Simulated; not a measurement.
## Finding the fault: Pnnm (COD entry) AlH3, size series (192 atoms)

Program: an electronic-structure code. The cell: 48 Al and 144 H.

Input file input.yaml:

```yaml
crystal:
  lattice:
    - [10.7612, 0.0, 0.0]
    - [0.0, 14.711, 0.0]
    - [0.0, 0.0, 11.5502]
  atoms:
    - { symbol: Al, position: [0.0, 0.0, 0.25] }
    - { symbol: Al, position: [0.25, 0.25, 0.0] }
    - { symbol: Al, position: [0.39371, 0.04243, 0.0] }
    - { symbol: Al, position: [0.10629, 0.45757, 0.0] }
    - { symbol: Al, position: [0.35629, 0.29243, 0.25] }
    - { symbol: Al, position: [0.14371, 0.20757, 0.25] }
    - { symbol: H, position: [0.0, 0.25, 0.25] }
    - { symbol: H, position: [0.25, 0.0, 0.0] }
    - { symbol: H, position: [0.3811, 0.03885, 0.1544] }
    - { symbol: H, position: [0.1189, 0.46115, 0.1544] }
    - { symbol: H, position: [0.3689, 0.28885, 0.0956] }
    - { symbol: H, position: [0.1311, 0.21115, 0.0956] }
    - { symbol: H, position: [0.1189, 0.46115, 0.3456] }
    - { symbol: H, position: [0.3811, 0.03885, 0.3456] }
    - { symbol: H, position: [0.1311, 0.21115, 0.4044] }
    - { symbol: H, position: [0.3689, 0.28885, 0.4044] }
    - { symbol: H, position: [0.0468, 0.0651, 0.0] }
    - { symbol: H, position: [0.4532, 0.4349, 0.0] }
    [... 168 atom lines left out ...]
    - { symbol: H, position: [0.7032, 0.8151, 0.75] }
    - { symbol: H, position: [0.7968, 0.6849, 0.75] }
    - { symbol: H, position: [0.8125, 0.63875, 0.5] }
    - { symbol: H, position: [0.6875, 0.86125, 0.5] }
    - { symbol: H, position: [0.9375, 0.88875, 0.75] }
    - { symbol: H, position: [0.5625, 0.61125, 0.75] }
kpoints:
  mp_grid: { grid: [1, 1, 1] }
hamiltonian:
  xc: pbe
scf:
  occupations: { method: fermi_dirac, width: 0.3 }
  n_extra_bands: 0
  max_iter: 80
output:
  forces: true
```

Run with:

```
$ dft run input.yaml --threads 4 --pin off --max-ram 8192MiB --backend cpu --events-out ev --progress --plain --runs-dir out
```

Output:

```text
Error: inconsistent input (scf.n_extra_bands, scf.occupations.method): n_bands = 144 leaves no empty band above the 144 bands per channel that the deck's 288 electrons occupy, and the occupations search for the Fermi level (a smearing at a finite width, or tetrahedra): [...]
```

It took 0.04 s on 4 threads of Arm Neoverse V2, shared host; peak memory 0.064 GiB.

**Question.** What is wrong with this input, and how is it mended?

Too few bands: scf.n_extra_bands = 0, scf.occupations.method = "fermi_dirac" and scf.occupations.width = 0.3.

The fix is to take out scf.n_extra_bands.

The program refused it before any cycle.

[Logs are printed without paths, hosts, clocks, repeated set-up lines and the standing remarks that a program may print on its own settings, such as how far it seeks lower states.]

[Hosts, paths, dates, database ids (printed as entryN), source tags and the programs' standing remarks are cut or masked in the printed files.]
